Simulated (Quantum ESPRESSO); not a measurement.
```xyz
3
Lattice="-2.679 0.000 2.679 0.000 2.679 2.679 -2.679 2.679 0.000" Properties=species:S:1:pos:R:3 pbc="T T T" subject="CoSi2 (Fm-3m): from the cell to the phonon bands" method="DFT PBE, scalar-relativistic, plane waves, GBRV ultrasoft pseudopotentials" program="Quantum ESPRESSO 7.5" settings_of_one_run="cutoff 45 Ry, 12×12×12 k-mesh, Marzari-Vanderbilt occupations, smearing width 0.02 Ry, response threshold 1.00e-18, electron phonon on, 3×3×3 q-mesh" notes="The database entry behind the starting cell differs from later determinations by our own check (0.1 to 0.3 % short, probably kX units). This run has no spin polarisation, although Co can carry a moment. These are harmonic frequencies at zero temperature: anharmonic shifts and linewidths and thermal expansion are left out. In a metal the frequencies hang on the k mesh and the smearing, most of all near Kohn anomalies. The runs are without spin polarisation, although the cell has an odd electron count or an open d or f shell, so a magnetic state was not tested." space_group_after_relaxation="Fm-3m" volume_per_atom="12.8 Å³" highest_optical_zone_centre_mode_no_lo_to_term="332.3 cm⁻¹" lowest_optical_zone_centre_mode="321.1 cm⁻¹" q_mesh="3×3×3" lowest_mode_on_the_q_mesh_acoustic_ones_at_the_zone_centre_apart="100.1 cm⁻¹" zero_point_energy_per_atom="51.8 meV" heat_capacity_at_300_k="21.3 J/(mol atoms K)" vibrational_entropy_at_300_k="21.3 J/(mol atoms K)" imaginary_modes_on_the_q_mesh="none"
Co    0.000    0.000    0.000
Si   -4.018    4.018    4.018
Si   -1.339    1.339    1.339
```

Measured cost of this study's runs, whether or not they are used above (PBE, CoSi2, 3 atoms), on shared hosts:

| program | run | k-mesh | cutoff | q-mesh | hardware | runs | wall time |
| --- | --- | --- | --- | --- | --- | --- | --- |
| Quantum ESPRESSO's pw.x | SCF | 6×6×6 | 45 Ry | – | 4 MPI ranks of Arm Neoverse V1 | 1 | 5 s |
| Quantum ESPRESSO's pw.x | cell relaxation | 12×12×12 | 54 Ry | – | 4 MPI ranks of Arm Neoverse V1 | 1 | 66 s |
| Quantum ESPRESSO's pw.x | SCF | 12×12×12 | 45 Ry | – | 4 MPI ranks of Arm Neoverse V1 | 4 | 14 s to 2.3 min each |
| Quantum ESPRESSO's pw.x | SCF | 24×24×24 | 45 Ry | – | 4 MPI ranks of Arm Neoverse V1 | 1 | 64 s |
| Quantum ESPRESSO's ph.x | phonons by linear response | 12×12×12 | 45 Ry | 3×3×3 | 4 MPI ranks of Arm Neoverse V1 | 1 | 74 min |
| Quantum ESPRESSO's q2r.x | real-space force constants | 12×12×12 | 45 Ry | 3×3×3 | 1 thread of Arm Neoverse V1 | 1 | 0.51 s |
| Quantum ESPRESSO's matdyn.x | phonon dispersion | 12×12×12 | 45 Ry | 3×3×3 | 1 thread of Arm Neoverse V1 | 1 | 0.48 s |
| Quantum ESPRESSO's matdyn.x | phonon density of states, Eliashberg function | 12×12×12 | 45 Ry | 3×3×3 | 1 thread of Arm Neoverse V1 | 1 | 30 s |
| Quantum ESPRESSO's dynmat.x | zone-centre modes, IR and Raman | 12×12×12 | 45 Ry | – | 1 thread of Arm Neoverse V1 | 1 | 0.47 s |

Each time is that of one step. Some steps read the files of earlier runs, which need not all be listed here.

[Host names and launcher messages were left out of these logs when they were recorded.]

[Logs are printed without paths, hosts, clocks, repeated set-up lines and the standing remarks that a program may print on its own settings, such as how far it seeks lower states.]

[Hosts, paths, dates, database ids (printed as entryN), source tags and the programs' standing remarks are cut or masked in the printed files.]
